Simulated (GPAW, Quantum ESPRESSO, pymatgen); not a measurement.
**MnSi (Brownleeite): is the PBE cell converged?**

A determination of MnSi (Brownleeite) (doi:10.1017/S0885715600017504, 1991; from the Crystallography Open Database) has the symmetry P2_13 by its coordinates and, in the standard setting, a = 4.5559 Å; the temperature isn't stated. Of 2 other database entries left by a screen for date, conditions and known doubts (one for each paper, copies merged, outliers from papers on other subjects dropped), 2 agree within 0.3 % on the edges; their volumes differ by -0.5 to +0.1 %. An edge of 4.5598 Å at 298 K is reported in arxiv:cond-mat/0702460. The calculations give a static lattice, without the thermal and zero-point expansion that the measured cell holds, so a cell somewhat smaller than measured can be the better one. Before PBE is judged against this, how far do numerical settings move its result?

Program: Quantum ESPRESSO 7.5. Level of theory: plane-wave DFT, scalar-relativistic, without spin-orbit coupling; levels PBE, program as each step says. Results are calculated unless marked as measured.

### 1. Set-up

Symmetry: P2_13, No. 198, cubic system. Conventional cell: a = 4.556 Å, b = 4.556 Å, c = 4.556 Å, α = 90.00°, β = 90.00°, γ = 90.00°. Nearest to Mn lie 7 Si at 2.30 to 2.52 Å. Nearest to Si lie 7 Mn at 2.30 to 2.52 Å. Farther neighbours are not listed.

### 2. PBE, the base run (Quantum ESPRESSO, GBRV 1.5 ultrasoft)

PBE is the base level; it sets the cell against which the other runs are read. The cutoff is 544 eV.

Input file pw.in:

```
&control
  calculation = 'vc-relax'
  pseudo_dir = './'
  outdir = './tmp'
  disk_io = 'none'
  tstress = .true.
  tprnfor = .true.
  forc_conv_thr = 3.89e-04
  etot_conv_thr = 1.0e-4
  nstep = 60
/
&system
  ibrav = 0
  nat = 8
  ntyp = 2
  ecutwfc = 40
  ecutrho = 240
  occupations = 'smearing'
  smearing = 'fd'
  degauss = 0.00367
  nspin = 2
  starting_magnetization(1) = 0.60
/
&electrons
  conv_thr = 4.0e-08
  mixing_beta = 0.4
  electron_maxstep = 120
/
&ions
/
&cell
  press_conv_thr = 0.15
/
ATOMIC_SPECIES
  Mn 54.938 mn_pbe_v1.5.uspp.F.UPF
  Si 28.085 si_pbe_v1.uspp.F.UPF
CELL_PARAMETERS angstrom
  4.55590000 0.00000000 0.00000000
  0.00000000 4.55590000 0.00000000
  0.00000000 0.00000000 4.55590000
ATOMIC_POSITIONS crystal
  Mn 0.13950000 0.13950000 0.13950000
  Mn 0.36050000 0.86050000 0.63950000
  Mn 0.63950000 0.36050000 0.86050000
  Mn 0.86050000 0.63950000 0.36050000
  Si 0.84740000 0.84740000 0.84740000
  Si 0.65260000 0.15260000 0.34740000
  Si 0.34740000 0.65260000 0.15260000
  Si 0.15260000 0.34740000 0.65260000
K_POINTS automatic
  7 7 7 0 0 0
```

On the command line:

```console
$ OMP_NUM_THREADS=1 mpirun -n 8 pw.x -nk 8 -in pw.in > pw.x.log
```

Log:

```text
Program PWSCF v.7.5 starts

     This program is part of the open-source Quantum ESPRESSO suite
     for quantum simulation of materials; please cite
         "P. Giannozzi et al., J. Phys.:Condens. Matter 21 395502 (2009);
         "P. Giannozzi et al., J. Phys.:Condens. Matter 29 465901 (2017);
         "P. Giannozzi et al., J. Chem. Phys. 152 154105 (2020);
          URL
     in publications or presentations arising from this work. More details at

     Parallel version (MPI & OpenMP), running on       8 processor cores
     Number of MPI processes:                 8
     Threads/MPI process:                     1

     MPI processes distributed on     1 nodes
     91919 MiB available memory on the printing compute node when the environment starts

     Current dimensions of program PWSCF are:
     Max number of different atomic species (ntypx) = 10
     Max number of k-points (npk) =  40000
     Max angular momentum in pseudopotentials (lmaxx) =  4
     Message from routine setup:
     using ibrav=0 with symmetry is DISCOURAGED, use correct ibrav instead

     K-points division:     npool     =       8
     Subspace diagonalization in iterative solution of the eigenvalue problem:
     a serial algorithm will be used

     G-vector sticks info
     --------------------
     sticks:   dense  smooth     PW     G-vecs:    dense   smooth      PW
     Sum        1425     949    277                40099    21879    3431

     Using Slab Decomposition

     bravais-lattice index     =            0
     lattice parameter (alat)  =       8.6094  a.u.
     unit-cell volume          =     638.1447 (a.u.)^3
     number of atoms/cell      =            8
     number of atomic types    =            2
     number of electrons       =        76.00
     number of Kohn-Sham states=           46
     kinetic-energy cutoff     =      40.0000  Ry
     charge density cutoff     =     240.0000  Ry
     scf convergence threshold =      4.0E-08
     mixing beta               =       0.4000
     number of iterations used =            8  plain     mixing
     energy convergence thresh.=      1.0E-04
     force convergence thresh. =      3.9E-04
     press convergence thresh. =      1.5E-01
     Exchange-correlation= SLA  PW   PBE  PBE
                           (   1   4   3   4   0   0   0)
     nstep                     =           60

     celldm(1)=   8.609403  celldm(2)=   0.000000  celldm(3)=   0.000000
     celldm(4)=   0.000000  celldm(5)=   0.000000  celldm(6)=   0.000000

     crystal axes: (cart. coord. in units of alat)
               a(1) = (   1.000000   0.000000   0.000000 )
               a(2) = (   0.000000   1.000000   0.000000 )
               a(3) = (   0.000000   0.000000   1.000000 )

     reciprocal axes: (cart. coord. in units 2 pi/alat)
               b(1) = (  1.000000  0.000000  0.000000 )
               b(2) = (  0.000000  1.000000  0.000000 )
               b(3) = (  0.000000  0.000000  1.000000 )

     PseudoPot. # 1 for Mn read from file:
     ./mn_pbe_v1.5.uspp.F.UPF
     Pseudo is Ultrasoft + core correction, Zval = 15.0
     Generated by new atomic code, or converted to UPF format
     Using radial grid of  859 points,  6 beta functions with:
                l(1) =   0
                l(2) =   0
                l(3) =   1
                l(4) =   1
                l(5) =   2
                l(6) =   2
     Q(r) pseudized with  8 coefficients,  rinner =    0.950   0.950   0.950
                                                       0.950   0.950

     PseudoPot. # 2 for Si read from file:
     ./si_pbe_v1.uspp.F.UPF
     Pseudo is Ultrasoft + core correction, Zval =  4.0
     Generated by new atomic code, or converted to UPF format
     Using radial grid of  899 points,  6 beta functions with:
                l(1) =   0
                l(2) =   0
                l(3) =   1
                l(4) =   1
[...]
Q(r) pseudized with  8 coefficients,  rinner =    0.900   0.900   0.900
                                                       0.900   0.900

     atomic species   valence    mass     pseudopotential
     Mn               15.00    54.93800     Mn( 1.00)
     Si                4.00    28.08500     Si( 1.00)

     Starting magnetic structure
     atomic species   magnetization
     Mn              0.600
     Si              0.000

     12 Sym. Ops. (no inversion) found ( 9 have fractional translation)

   Cartesian axes

     site n.     atom                  positions (alat units)
         1        Mn     tau(   1) = (   0.1395000   0.1395000   0.1395000  )
         2        Mn     tau(   2) = (   0.3605000   0.8605000   0.6395000  )
         3        Mn     tau(   3) = (   0.6395000   0.3605000   0.8605000  )
         4        Mn     tau(   4) = (   0.8605000   0.6395000   0.3605000  )
         5        Si     tau(   5) = (   0.8474000   0.8474000   0.8474000  )
         6        Si     tau(   6) = (   0.6526000   0.1526000   0.3474000  )
         7        Si     tau(   7) = (   0.3474000   0.6526000   0.1526000  )
         8        Si     tau(   8) = (   0.1526000   0.3474000   0.6526000  )

     number of k points=    24  Fermi-Dirac smearing, width (Ry)=  0.0037
     [... k-point list left out ...]

[...]
0.900   0.900

     atomic species   valence    mass     pseudopotential
     Mn               15.00    54.93800     Mn( 1.00)
     Si                4.00    28.08500     Si( 1.00)

     Starting magnetic structure
     atomic species   magnetization
     Mn              0.077
     Si             -0.024

     12 Sym. Ops. (no inversion) found ( 9 have fractional translation)

   Cartesian axes

     site n.     atom                  positions (alat units)
         1        Mn     tau(   1) = (   0.1353612   0.1353612   0.1353612  )
         2        Mn     tau(   2) = (   0.3604323   0.8562258   0.6311547  )
         3        Mn     tau(   3) = (   0.6311547   0.3604323   0.8562258  )
         4        Mn     tau(   4) = (   0.8562258   0.6311547   0.3604323  )
         5        Si     tau(   5) = (   0.8380854   0.8380854   0.8380854  )
         6        Si     tau(   6) = (   0.6492950   0.1535016   0.3422919  )
         7        Si     tau(   7) = (   0.3422919   0.6492950   0.1535016  )
         8        Si     tau(   8) = (   0.1535016   0.3422919   0.6492950  )

     number of k points=    24  Fermi-Dirac smearing, width (Ry)=  0.0037
     [... k-point list left out ...]

     Dense  grid:    39127 G-vectors     FFT dimensions: (  48,  48,  48)

     Smooth grid:    21247 G-vectors     FFT dimensions: (  36,  36,  36)

     Estimated max dynamical RAM per process >      81.20 MB

     Estimated total dynamical RAM >     515.87 MB

     Check: negative core charge=   -0.000027
     Generating pointlists ...

     Initial potential from superposition of free atoms

     starting charge      73.9970, renormalised to      76.0000
     Starting wfcs are   68 randomized atomic wfcs

[...]
per-process dynamical memory:    69.3 Mb

     Self-consistent Calculation

[...]
c_bands:  1 eigenvalues not converged
     c_bands:  3 eigenvalues not converged
[...]
total energy              =    -883.49084493 Ry
[...]
iteration # 14     ecut=    40.00 Ry     beta= 0.40
     Davidson diagonalization with overlap
     ethr =  1.61E-10,  avg # of iterations =  4.1

     total cpu time spent up to now is      136.4 secs

     total energy              =    -883.49084501 Ry
     estimated scf accuracy    <       0.00000010 Ry

     total magnetization       =     3.93 Bohr mag/cell
     absolute magnetization    =     4.58 Bohr mag/cell

     iteration # 15     ecut=    40.00 Ry     beta= 0.40
     Davidson diagonalization with overlap
     ethr =  1.34E-10,  avg # of iterations =  2.0

     total cpu time spent up to now is      137.6 secs

     total energy              =    -883.49084502 Ry
     estimated scf accuracy    <       0.00000002 Ry

     total magnetization       =     3.93 Bohr mag/cell
     absolute magnetization    =     4.58 Bohr mag/cell

     iteration # 16     ecut=    40.00 Ry     beta= 0.40
     Davidson diagonalization with overlap
     ethr =  2.38E-11,  avg # of iterations =  4.2

     total cpu time spent up to now is      139.1 secs

     total energy              =    -883.49084503 Ry
     estimated scf accuracy    <          7.3E-09 Ry

     total magnetization       =     3.93 Bohr mag/cell
     absolute magnetization    =     4.58 Bohr mag/cell

     iteration # 17     ecut=    40.00 Ry     beta= 0.40
     Davidson diagonalization with overlap
     ethr =  9.66E-12,  avg # of iterations =  1.9

     total cpu time spent up to now is      140.2 secs

     total energy              =    -883.49084503 Ry
     estimated scf accuracy    <          1.6E-09 Ry

     total magnetization       =     3.93 Bohr mag/cell
     absolute magnetization    =     4.58 Bohr mag/cell

     iteration # 18     ecut=    40.00 Ry     beta= 0.40
     Davidson diagonalization with overlap
     ethr =  2.16E-12,  avg # of iterations =  3.8

     Magnetic moment per site  (integrated on atomic sphere of radius R)
[...]
atom   4 (R=0.206)  charge= 12.9525  magn=  0.9964
     atom   5 (R=0.206)  charge=  1.7198  magn= -0.0409
     atom   6 (R=0.206)  charge=  1.7198  magn= -0.0409
     atom   7 (R=0.206)  charge=  1.7198  magn= -0.0409
     atom   8 (R=0.206)  charge=  1.7198  magn= -0.0409

     total cpu time spent up to now is      141.6 secs

     End of self-consistent calculation
     [... eigenvalues left out ...]
     the Fermi energy is    16.0023 ev

!    total energy              =    -883.49084503 Ry
     estimated scf accuracy    <          1.2E-11 Ry
     smearing contrib. (-TS)   =      -0.00281386 Ry
     internal energy E=F+TS    =    -883.48803116 Ry

     The total energy is F=E-TS. E is the sum of the following terms:
     one-electron contribution =    -455.33238843 Ry
     hartree contribution      =     269.98629403 Ry
     xc contribution           =    -124.24752336 Ry
     ewald contribution        =    -573.89441340 Ry

     total magnetization       =     3.93 Bohr mag/cell
     absolute magnetization    =     4.58 Bohr mag/cell

     convergence has been achieved in  18 iterations

     Forces acting on atoms (cartesian axes, Ry/au):

[...]
atom    4 type  1   force =    -0.00001404    0.00001404   -0.00001404
     atom    5 type  2   force =    -0.00001408   -0.00001408   -0.00001408
     atom    6 type  2   force =     0.00001408    0.00001408   -0.00001408
     atom    7 type  2   force =    -0.00001408    0.00001408    0.00001408
     atom    8 type  2   force =     0.00001408   -0.00001408    0.00001408

     Total force =     0.000069     Total SCF correction =     0.000001

     Computing stress (Cartesian axis) and pressure

          total   stress  (Ry/bohr**3)                   (kbar)     P=        0.14
   0.00000097   0.00000000   0.00000000            0.14        0.00        0.00
   0.00000000   0.00000097   0.00000000            0.00        0.14        0.00
   0.00000000   0.00000000   0.00000097            0.00        0.00        0.14

     Message from routine punch:
     Nothing written, as per user request (disk_io='none')

     [... timings left out ...]
=------------------------------------------------------------------------------=
   JOB DONE.
=------------------------------------------------------------------------------=
```

The job ended after 2.4 min (8 MPI ranks of Arm Neoverse V2, shared host; peak memory 0.93 GiB).

Relaxation path:

```csv
step,energy less that of the first step (eV),largest force (eV/Å),volume (Å³)
1,0.0000,0.4096,94.56
2,-0.0606,0.2092,91.86
3,-0.0663,0.1397,91.93
4,-0.0701,0.0632,91.99
5,-0.0714,0.0008,92.21
6,-0.0714,0.0006,92.20
7,-0.0710,0.0006,92.20
```

```csv
"conventional cell, symmetrised",before,after,change
a (Å),4.556,4.518,-0.8 %
b (Å),4.556,4.518,-0.8 %
c (Å),4.556,4.518,-0.8 %
volume (Å³/atom),11.82,11.52,-2.5 %
```

The atoms that moved most (Å, as changes of fractional coordinates times the final cell):

```csv
atom,dx,dy,dz,length
Mn1,-0.014,-0.014,-0.014,0.023
Mn2,0.014,0.014,-0.014,0.023
Mn3,-0.014,0.014,0.014,0.023
Mn4,0.014,-0.014,0.014,0.023
Si5,-0.010,-0.010,-0.010,0.017
Si6,0.010,0.010,-0.010,0.017
Si7,-0.010,0.010,0.010,0.017
Si8,0.010,-0.010,0.010,0.017
```

Final coordinates:

```
CELL_PARAMETERS angstrom
4.51757 0.00000 0.00000
0.00000 4.51757 0.00000
0.00000 0.00000 4.51757
ATOMIC_POSITIONS crystal
Mn 0.13651 0.13651 0.13651
Mn 0.36349 0.86349 0.63651
Mn 0.63651 0.36349 0.86349
Mn 0.86349 0.63651 0.36349
Si 0.84520 0.84520 0.84520
Si 0.65480 0.15480 0.34520
Si 0.34520 0.65480 0.15480
Si 0.15480 0.34520 0.65480
```

Quantum ESPRESSO ends a cell relaxation with one calculation on a basis chosen anew, whose energy isn't comparable with those of the walk. The program keeps the symmetry of the start, so no distortion to lower symmetry was tested.

Conventional cell: a = 4.5176 Å (-0.84 %); volume 11.525 Å³ an atom; total moment 3.93 μB a primitive cell.

PBE: volume error -2.5 %.

### 3. PBE, k-mesh 4×4×4

This run takes the base input with another k-mesh, to see whether the cell has converged in Brillouin-zone sampling.

pw.in: that of step 2 with these lines changed.

```diff
@@ -50,2 +50,2 @@
 K_POINTS automatic
-  7 7 7 0 0 0
+  4 4 4 0 0 0
```

Log:

```text
[banner, memory and clock lines left out]
Program PWSCF v.7.5 starts

          URL

     Message from routine setup:
     using ibrav=0 with symmetry is DISCOURAGED, use correct ibrav instead

     G-vector sticks info

     bravais-lattice index     =            0
     lattice parameter (alat)  =       8.6094  a.u.
     unit-cell volume          =     638.1447 (a.u.)^3
     number of atoms/cell      =            8
[...]
Computing stress (Cartesian axis) and pressure

          total   stress  (Ry/bohr**3)                   (kbar)     P=        0.09
[...]
0.00000000   0.00000059   0.00000000            0.00        0.09        0.00
   0.00000000   0.00000000   0.00000059            0.00        0.00        0.09

     Message from routine punch:
     Nothing written, as per user request (disk_io='none')

     [... timings left out ...]
[key lines of the parts left out:]
!    total energy              =    -883.49110362 Ry
total magnetization       =     3.98 Bohr mag/cell
the Fermi energy is    16.0430 ev
convergence has been achieved in  16 iterations
```

Elapsed: 72 s, on 8 MPI ranks; peak memory 0.88 GiB.

Conventional cell: a = 4.5181 Å (-0.83 %); volume 11.529 Å³ an atom; total moment 3.98 μB a primitive cell.

PBE, k-mesh 4×4×4: volume error -2.5 %, against -2.5 % for PBE; the edges move by 0.01 % at most.

### 4. PBE, cutoff 735 eV

This run takes the base input with another plane-wave cutoff, for wavefunctions and density alike. Stress converges more slowly with the basis than energy does, so cells feel a low cutoff first.

pw.in: that of step 3 with these lines changed.

```diff
@@ -15,4 +15,4 @@
   ntyp = 2
-  ecutwfc = 40
-  ecutrho = 240
+  ecutwfc = 54
+  ecutrho = 324
   occupations = 'smearing'
@@ -50,2 +50,2 @@
 K_POINTS automatic
-  4 4 4 0 0 0
+  7 7 7 0 0 0
```

Log:

```text
[banner, memory and clock lines left out]
Program PWSCF v.7.5 starts

          URL

     Message from routine setup:
     using ibrav=0 with symmetry is DISCOURAGED, use correct ibrav instead

     G-vector sticks info

     bravais-lattice index     =            0
     lattice parameter (alat)  =       8.6094  a.u.
     unit-cell volume          =     638.1447 (a.u.)^3
     number of atoms/cell      =            8
[...]
Computing stress (Cartesian axis) and pressure

          total   stress  (Ry/bohr**3)                   (kbar)     P=       -0.08
[...]
0.00000000  -0.00000058   0.00000000            0.00       -0.08        0.00
   0.00000000   0.00000000  -0.00000058            0.00        0.00       -0.08

     Message from routine punch:
     Nothing written, as per user request (disk_io='none')

     [... timings left out ...]
[key lines of the parts left out:]
!    total energy              =    -883.49345405 Ry
total magnetization       =     3.93 Bohr mag/cell
the Fermi energy is    15.9984 ev
convergence has been achieved in  16 iterations
```

Wall time 4.1 min (8 MPI ranks); peak memory 1.1 GiB.

Conventional cell: a = 4.5179 Å (-0.84 %); volume 11.527 Å³ an atom; total moment 3.93 μB a primitive cell.

PBE, cutoff 735 eV: volume error -2.5 %, against -2.5 % for PBE; the edges move by 0.01 % at most.

(Part 1 of 2 ends here.)

[Logs are printed without paths, hosts, clocks, repeated set-up lines and the standing remarks that a program may print on its own settings, such as how far it seeks lower states.]

[Hosts, paths, dates, database ids (printed as entryN), source tags and the programs' standing remarks are cut or masked in the printed files.]

[Quantum ESPRESSO's closing line is left out.]
